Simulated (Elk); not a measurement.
# RbBr: what the settings do to the optical spectrum, part 2 of 2

Settings are changed, step by step, from a base run on RbBr. The cell comes from an older database entry, whose edges can differ from later determinations, mostly by under a per cent.

Elk 11.2.3 (patched build); DFT, LDA, all-electron APW+lo, Dirac cores, scalar-relativistic bands, independent-particle optical response without local fields.

So far. Step 8 (Ground state with TB-mBJ): With TB-mBJ the gap on the mesh is 6.84 eV, against 3.95 eV in the first ground state. Step 9 (Functional TB-mBJ): ε∞ goes from 2.90 to 2.29 and the main peak goes from 9.08 to 9.22 eV, at 5.2 times the base run's time with the bands' step included (this step alone took 1 s, against 0.81 s).

The database entry behind the starting cell differs from later determinations by our own check (about 0.5 % short), so it need not match the best structure at ambient conditions.

### 10. RPA with local fields, TB-mBJ

This step: DFT, mBJ, all-electron APW+lo, Dirac cores, scalar-relativistic bands, RPA, optical limit (Elk 11.2.3 (patched build)).

The input, elk.in:

```
tasks
  320

fxctype
  1

gmaxrf
  2.0

optcomp
  1 1

xctype
  100 208 12

metagga
  .true.

nempty
  12

lorbcnd
  .true.

rgkmax
  7.0

swidth
  0.0055124

wplot
  400 100 0
  0.0 0.58799

sppath
  './'

avec
  0.000000000000 6.476091429093 6.476091429093
  6.476091429093 0.000000000000 6.476091429093
  6.476091429093 6.476091429093 0.000000000000

atoms
  2
  'Rb.in'
  1
  0.000000000000 0.000000000000 0.000000000000   0.000 0.000 0.000
  'Br.in'
  1
  0.500000000000 0.500000000000 0.500000000000   0.000 0.000 0.000

ngridk
  8 8 8
```

The run is started by

```bash
$ OMP_NUM_THREADS=4 elk
```

Numbers of over 12 decimals in the logs are rounded to 6 here.

The log of the run:

```text
┌─────────────────────────────────┐
│ Elk code version 11.2.3 started │
└─────────────────────────────────┘

Info(readinput): parameters set by metagga option
 lmaxi : 2
 gmaxvr :    16.00000000
 nrmtscf :    3.000000000
 msmgmt : 4
 epspot :    1000000.000
 epsengy :   0.1000000000E-05
 rminall :   0.1000000000E-04

┌────────────────────┐
│ Current task : 320 │
└────────────────────┘

Info(tddftlr):
 Dielectric tensor written to EPSILON_TDDFT_ij.OUT
 Inverse written to EPSINV_TDDFT_ij.OUT
 Macroscopic part written to EPSM_TDDFT_ij.OUT
 for components
  i = 1, j = 1

 Faraday angle parameters Δδ and Δβ written to FARADAY.OUT
 MOKE Kerr angle written to KERR_TDDFT.OUT
 Magnetic linear dichroism (MLD) spectrum written to MLD.OUT

 Note that the q-vector is zero and therefore the head of the
 tensor is a 3 × 3 matrix and the wings are 3 × ngrf matrices

┌──────────────────┐
│ Elk code stopped │
└──────────────────┘
```

It took 4.3 min on 4 threads of Arm Neoverse V1, shared host; peak memory 0.19 GiB.

This step gave:

| Item | Value |
| --- | --- |
| electronic dielectric constant ε∞, mean over x, y and z (by symmetry where fewer were run) | 1.913 |
| main peak of Im epsilon, first axis | 9.307 eV |
| centre of weight of the strongest loss peak in the window | 12.53 eV |

TB-mBJ gaps from this build of Elk lie 0.1 to 0.25 eV off published all-electron values in test cases.

The runs together. The Im ε by photon energy; read off at these points:

| photon energy (eV) | functional TB-mBJ | RPA with local fields, TB-mBJ |
| --- | --- | --- |
| 0.00 | 0 | - |
| 0.50 | 0.00159 | 9.5e-4 |
| 1.00 | 0.00323 | 0.00194 |
| 1.50 | 0.00497 | 0.00298 |
| 2.00 | 0.00689 | 0.00412 |
| 2.50 | 0.00906 | 0.00540 |
| 3.00 | 0.0116 | 0.00689 |
| 3.50 | 0.0147 | 0.00869 |
| 4.00 | 0.0185 | 0.0109 |
| 4.50 | 0.0236 | 0.0138 |
| 5.00 | 0.0306 | 0.0179 |
| 5.50 | 0.0409 | 0.0239 |
| 6.00 | 0.0583 | 0.0343 |
| 6.50 | 0.0973 | 0.0594 |
| 7.00 | 0.261 | 0.177 |
| 7.50 | 0.525 | 0.328 |
| 8.00 | 1.43 | 0.766 |
| 8.50 | 2.36 | 1.12 |
| 9.00 | 2.76 | 1.30 |
| 9.20 | 3.80 | 1.96 |
| 9.32 | 3.57 | 2.15 |
| 9.50 | 2.88 | 1.65 |
| 10.00 | 3.03 | 1.22 |
| 10.28 | 3.70 | 1.49 |
| 10.50 | 3.64 | 1.71 |
| 11.00 | 2.73 | 1.99 |
| 11.50 | 2.01 | 1.76 |
| 12.00 | 0.967 | 1.45 |
| 12.50 | 0.978 | 0.906 |
| 13.00 | 0.916 | 0.638 |
| 13.50 | 1.29 | 0.641 |
| 14.00 | 1.09 | 0.519 |
| 14.50 | 1.37 | 0.550 |
| 15.00 | 1.41 | 0.597 |
| 15.12 | 1.46 | 0.633 |
| 15.50 | 1.18 | 0.727 |

Against “functional TB-mBJ”: ε∞ goes from 2.29 to 1.91 and the main peak goes from 9.22 to 9.31 eV, at 7.4 times that run's time with the bands' step included (this step alone took 4.3 min, against 1 s).

### 11. Bootstrap kernel, TB-mBJ

This step: DFT, mBJ, all-electron APW+lo, Dirac cores, scalar-relativistic bands, linear-response TDDFT with the bootstrap kernel, optical limit (Elk 11.2.3 (patched build)).

elk.in, as its differences from that of step 10:

```diff
@@ -4,3 +4,3 @@
 fxctype
-  1
+  210
```

The run is started by

```bash
$ OMP_NUM_THREADS=4 elk
```

The log of the run:

```text
┌─────────────────────────────────┐
│ Elk code version 11.2.3 started │
└─────────────────────────────────┘

Info(readinput): parameters set by metagga option
 lmaxi : 2
 gmaxvr :    16.00000000
 nrmtscf :    3.000000000
 msmgmt : 4
 epspot :    1000000.000
 epsengy :   0.1000000000E-05
 rminall :   0.1000000000E-04

┌────────────────────┐
│ Current task : 320 │
└────────────────────┘
Info(tddftlr): done 10 bootstrap iterations
 head of matrix v⁻¹⸍² f_xc v⁻¹⸍² :   0.2786887980
  multiplied by -4π gives α :   -3.502106722
Info(tddftlr): done 20 bootstrap iterations
 head of matrix v⁻¹⸍² f_xc v⁻¹⸍² :   0.2782155298
  multiplied by -4π gives α :   -3.496159458

Info(tddftlr):
 Dielectric tensor written to EPSILON_TDDFT_ij.OUT
 Inverse written to EPSINV_TDDFT_ij.OUT
 Macroscopic part written to EPSM_TDDFT_ij.OUT
 for components
  i = 1, j = 1

 Faraday angle parameters Δδ and Δβ written to FARADAY.OUT
 MOKE Kerr angle written to KERR_TDDFT.OUT
 Magnetic linear dichroism (MLD) spectrum written to MLD.OUT

 Note that the q-vector is zero and therefore the head of the
 tensor is a 3 × 3 matrix and the wings are 3 × ngrf matrices

┌──────────────────┐
│ Elk code stopped │
└──────────────────┘
```

The job ended after 4.4 min (4 threads; peak memory 0.19 GiB; 17 min of CPU time).

This step gave:

* electronic dielectric constant ε∞, mean over x, y and z (by symmetry where fewer were run): 2.200
* main peak of Im epsilon, first axis: 9.105 eV
* centre of weight of the strongest loss peak in the window: 12.07 eV

TB-mBJ gaps from this build of Elk lie 0.1 to 0.25 eV off published all-electron values in test cases.

The Im ε has structure finer than the step of the table below, so its rows give means over 0.5 eV, whole bins alone (the curve runs from 0.0400 to 16.0 eV). Peaks (eV: height): RPA with local fields, TB-mBJ 9.32: 2.15, 11.00: 1.99; bootstrap kernel, TB-mBJ 8.44: 3.27, 9.12: 3.29, 10.52: 2.34.

The runs together. The Im ε by photon energy; means over each step:

| photon energy (eV) | RPA with local fields, TB-mBJ | bootstrap kernel, TB-mBJ |
| --- | --- | --- |
| 0.5 | 9.5e-4 | 0.00165 |
| 1.0 | 0.00194 | 0.00335 |
| 1.5 | 0.00298 | 0.00519 |
| 2.0 | 0.00412 | 0.00724 |
| 2.5 | 0.00541 | 0.00961 |
| 3.0 | 0.00690 | 0.0125 |
| 3.5 | 0.00870 | 0.0160 |
| 4.0 | 0.0110 | 0.0207 |
| 4.5 | 0.0139 | 0.0271 |
| 5.0 | 0.0180 | 0.0367 |
| 5.5 | 0.0241 | 0.0523 |
| 6.0 | 0.0348 | 0.0828 |
| 6.5 | 0.0635 | 0.179 |
| 7.0 | 0.215 | 0.761 |
| 7.5 | 0.396 | 1.51 |
| 8.0 | 0.754 | 2.46 |
| 8.5 | 1.11 | 3.08 |
| 9.0 | 1.48 | 2.89 |
| 9.5 | 1.75 | 1.95 |
| 10.0 | 1.33 | 1.94 |
| 10.5 | 1.71 | 2.25 |
| 11.0 | 1.95 | 1.81 |
| 11.5 | 1.79 | 1.46 |
| 12.0 | 1.46 | 0.908 |
| 12.5 | 0.958 | 0.704 |
| 13.0 | 0.676 | 0.570 |
| 13.5 | 0.617 | 0.631 |
| 14.0 | 0.528 | 0.597 |
| 14.5 | 0.547 | 0.677 |
| 15.0 | 0.619 | 0.826 |
| 15.5 | 0.752 | 1.08 |

Against “RPA with local fields, TB-mBJ”: ε∞ goes from 1.91 to 2.20, the main peak goes from 9.31 to 9.10 eV and the centre of weight of the strongest loss peak goes from 12.5 to 12.1 eV, at about the same cost with the bands' step included (this step alone took 4.4 min, against 4.3 min).

### 12. Ground state with TB-mBJ and spin-orbit coupling

This step: DFT, mBJ, all-electron APW+lo, Dirac cores, scalar-relativistic bands with second-variational spin-orbit coupling, ground state (Elk 11.2.3 (patched build)).

elk.in, as its differences from that of step 11:

```diff
@@ -1,12 +1,4 @@
 tasks
-  320
-
-fxctype
-  210
-
-gmaxrf
-  2.0
-
-optcomp
-  1 1
+  1
+  120
 
@@ -27,8 +19,16 @@
 
+spinorb
+  .true.
+
+cmagz
+  .true.
+
 swidth
-  0.0055124
+  0.0018375
 
-wplot
-  400 100 0
-  0.0 0.58799
+maxscl
+  100
+
+epsengy
+  1e-05
```

The run is started by

```bash
$ OMP_NUM_THREADS=4 elk
```

The log of the run:

```text
es : 2 (Br)
   atom 1                    :  -0.8889880704E-25
 total in muffin-tins        :   0.1193894561E-24
 total moment                :   0.1238731211E-24

Tran-Blaha '09 constant c :    1.356529181

RMS change in Kohn-Sham potential (target) :   0.2411683574     (   1000000.000    )
Absolute change in total energy (target)   :   0.1082020399E-03 (  0.1000000000E-04)

[... 17 loops left out ...]

┌──────────────────┐
│ Loop number : 20 │
└──────────────────┘

Energies :
 Fermi                       :     0.54074105025014E-01
[...]
total in muffin-tins        :    69.17068509
 total calculated charge     :    71.99990544
 total charge                :    72.00000000
 error                       :   0.9455608637E-04

Moments :
 interstitial                :   0.5181406310E-25
 muffin-tins
  species : 1 (Rb)
   atom 1                    :  -0.3319272250E-24
  species : 2 (Br)
   atom 1                    :   0.4543407613E-25
 total in muffin-tins        :  -0.2864931489E-24
 total moment                :  -0.2346790858E-24

Tran-Blaha '09 constant c :    1.356371632

┌──────────────────────────────┐
│ Self-consistent loop stopped │
└──────────────────────────────┘

Wrote STATE.OUT
[key lines of the parts left out:]
total energy                :     -5394.6196533135
```

It took 2.4 min on 4 threads; peak memory 0.53 GiB.

Numbers from this step:

| Quantity | Value |
| --- | --- |
| Fermi energy | 1.471 eV |
| gap on the k-mesh | 6.688 eV |
| direct gap on the mesh | 6.688 eV |
| total moment | -2.35e-25 μB |

With TB-mBJ and spin-orbit coupling the gap on the mesh is 6.69 eV, against 3.95 eV in the first ground state.

### 13. Spin-orbit coupling, TB-mBJ

Does spin-orbit coupling matter here? It needs spinor wave functions, so it costs several times more.

This step: DFT, mBJ, all-electron APW+lo, Dirac cores, scalar-relativistic bands with second-variational spin-orbit coupling, independent-particle optical response without local fields (Elk 11.2.3 (patched build)).

elk.in, as its differences from that of step 12:

```diff
@@ -1,4 +1,6 @@
 tasks
-  1
-  120
+  121
+
+optcomp
+  1 1
 
@@ -26,9 +28,7 @@
 swidth
-  0.0018375
+  0.0055124
 
-maxscl
-  100
-
-epsengy
-  1e-05
+wplot
+  400 100 0
+  0.0 0.58799
```

The run is started by

```bash
$ OMP_NUM_THREADS=4 elk
```

The log of the run:

```text
┌─────────────────────────────────┐
│ Elk code version 11.2.3 started │
└─────────────────────────────────┘

Info(readinput): parameters set by metagga option
 lmaxi : 2
 gmaxvr :    16.00000000
 nrmtscf :    3.000000000
 msmgmt : 4
 epspot :    1000000.000
 epsengy :   0.1000000000E-05
 rminall :   0.1000000000E-04

┌────────────────────┐
│ Current task : 121 │
└────────────────────┘

Warning(chksvso): spin-orbit splittings by the second variation are low [figures from our tests cut]: local-orbitals by j (lorbdm 7 and 8, zora) mend levels alone

Info(dielectric):
 dielectric tensor written to EPSILON_ij.OUT
 optical conductivity written to SIGMA_ij.OUT
 for components
  i = 1, j = 1

┌──────────────────┐
│ Elk code stopped │
└──────────────────┘
```

The job ended after 2.8 s (4 threads; peak memory 0.07 GiB).

Read-outs, printed or worked out from the files:

* electronic dielectric constant ε∞, mean over x, y and z (by symmetry where fewer were run): 2.296
* main peak of Im epsilon, first axis: 10.16 eV

TB-mBJ gaps from this build of Elk lie 0.1 to 0.25 eV off published all-electron values in test cases.

The Im ε has structure finer than the step of the table below, so its rows give means over 0.5 eV, whole bins alone (the curve runs from 0 to 16.0 eV). Peaks (eV: height): functional TB-mBJ 9.20: 3.80, 10.28: 3.70, 15.12: 1.46; spin-orbit coupling, TB-mBJ 9.12: 3.58, 10.16: 3.65, 14.88: 1.44.

The runs together. Im ε against photon energy; means over each step:

| photon energy (eV) | functional TB-mBJ | spin-orbit coupling, TB-mBJ |
| --- | --- | --- |
| 0.5 | 0.00159 | 0.00160 |
| 1.0 | 0.00323 | 0.00325 |
| 1.5 | 0.00498 | 0.00501 |
| 2.0 | 0.00690 | 0.00695 |
| 2.5 | 0.00908 | 0.00914 |
| 3.0 | 0.0116 | 0.0117 |
| 3.5 | 0.0147 | 0.0148 |
| 4.0 | 0.0186 | 0.0188 |
| 4.5 | 0.0237 | 0.0239 |
| 5.0 | 0.0307 | 0.0311 |
| 5.5 | 0.0412 | 0.0420 |
| 6.0 | 0.0591 | 0.0610 |
| 6.5 | 0.103 | 0.114 |
| 7.0 | 0.308 | 0.324 |
| 7.5 | 0.627 | 0.702 |
| 8.0 | 1.43 | 1.40 |
| 8.5 | 2.31 | 2.33 |
| 9.0 | 3.03 | 3.09 |
| 9.5 | 3.11 | 3.02 |
| 10.0 | 3.18 | 3.23 |
| 10.5 | 3.56 | 3.43 |
| 11.0 | 2.74 | 2.73 |
| 11.5 | 1.96 | 1.92 |
| 12.0 | 1.05 | 1.13 |
| 12.5 | 0.958 | 0.925 |
| 13.0 | 0.939 | 0.993 |
| 13.5 | 1.17 | 1.14 |
| 14.0 | 1.13 | 1.16 |
| 14.5 | 1.36 | 1.33 |
| 15.0 | 1.41 | 1.40 |
| 15.5 | 1.18 | 1.19 |

Against “functional TB-mBJ”: ε∞ hardly moves (2.294 to 2.296) and the main peak, at 9.22 eV before, now lies at 10.2 eV (another peak of like height takes the lead), at 3.6 times that run's time with the bands' step included (this step alone took 2.8 s, against 1 s).

### 14. Runs side by side

Times include the step that made the bands; memory is that of the last step alone.

Times are for 4 threads of Arm Neoverse V1, shared host. The series side by side:

| no. | run | electronic dielectric constant ε∞, mean over x, y and z (by symmetry where fewer were run) | main peak of Im epsilon, first axis (eV) | time | memory (GiB) |
| --- | --- | --- | --- | --- | --- |
| 1 | independent particles | 2.900 | 9.084 | 7.7 s | 0.04 |
| 2 | RPA with local fields | 2.448 | 7.002 | 2.8 min | 0.18 |
| 3 | bootstrap kernel | 2.836 | 5.932 | 2.8 min | 0.18 |
| 4 | functional PBE | 2.768 | 9.279 | 9 s | 0.04 |
| 5 | functional TB-mBJ | 2.294 | 9.220 | 40 s | 0.07 |
| 6 | RPA with local fields, TB-mBJ | 1.913 | 9.307 | 4.9 min | 0.19 |
| 7 | bootstrap kernel, TB-mBJ | 2.200 | 9.105 | 5 min | 0.19 |
| 8 | spin-orbit coupling, TB-mBJ | 2.296 | 10.16 | 2.4 min | 0.07 |

### 15. Outcome

```yaml
electronic_dielectric_constant_eps_infinity_mean_over_x_y_and_z_by_symmetry_where_fewer_were_run_independent_particles: 2.90
main_peak_of_im_epsilon_first_axis: 9.08 eV
```

In words: ε∞ moves most in “RPA with local fields, TB-mBJ” (-34 %), “bootstrap kernel, TB-mBJ, local fields included” (-24 %) and “functional TB-mBJ” (-21 %). It changes by under 1 % in “spin-orbit coupling, TB-mBJ, against functional TB-mBJ”. On the mesh the gap is 3.95 eV and the least direct gap 3.95 eV. With PBE the gap on the mesh is 4.38 eV, against 3.95 eV in the first ground state. With TB-mBJ the gap on the mesh is 6.84 eV, against 3.95 eV in the first ground state. With TB-mBJ and spin-orbit coupling the gap on the mesh is 6.69 eV, against 3.95 eV in the first ground state. Across the runs of step 14 the electronic dielectric constant ε∞, mean over x, y and z (by symmetry where fewer were run) runs from 1.91 (RPA with local fields, TB-mBJ) to 2.90 (independent particles), while the wall time spans a factor of 39. In the base spectrum excitons and phonon-assisted transitions are missing, and so are local fields; LDA gaps are as a rule too small, which pulls the onset down and ε∞ up. Long-range and bootstrap kernels model the attraction of electron and hole only roughly. The sum runs over mesh points, so small or evenly spaced maxima can still be ripples of the mesh.

[Machine, clock and banner lines and Python warnings are left out of the logs.]

[Logs are printed without paths, hosts, clocks, repeated set-up lines and the standing remarks that a program may print on its own settings, such as how far it seeks lower states.]

[Hosts, paths, dates, database ids (printed as entryN), source tags and the programs' standing remarks are cut or masked in the printed files.]
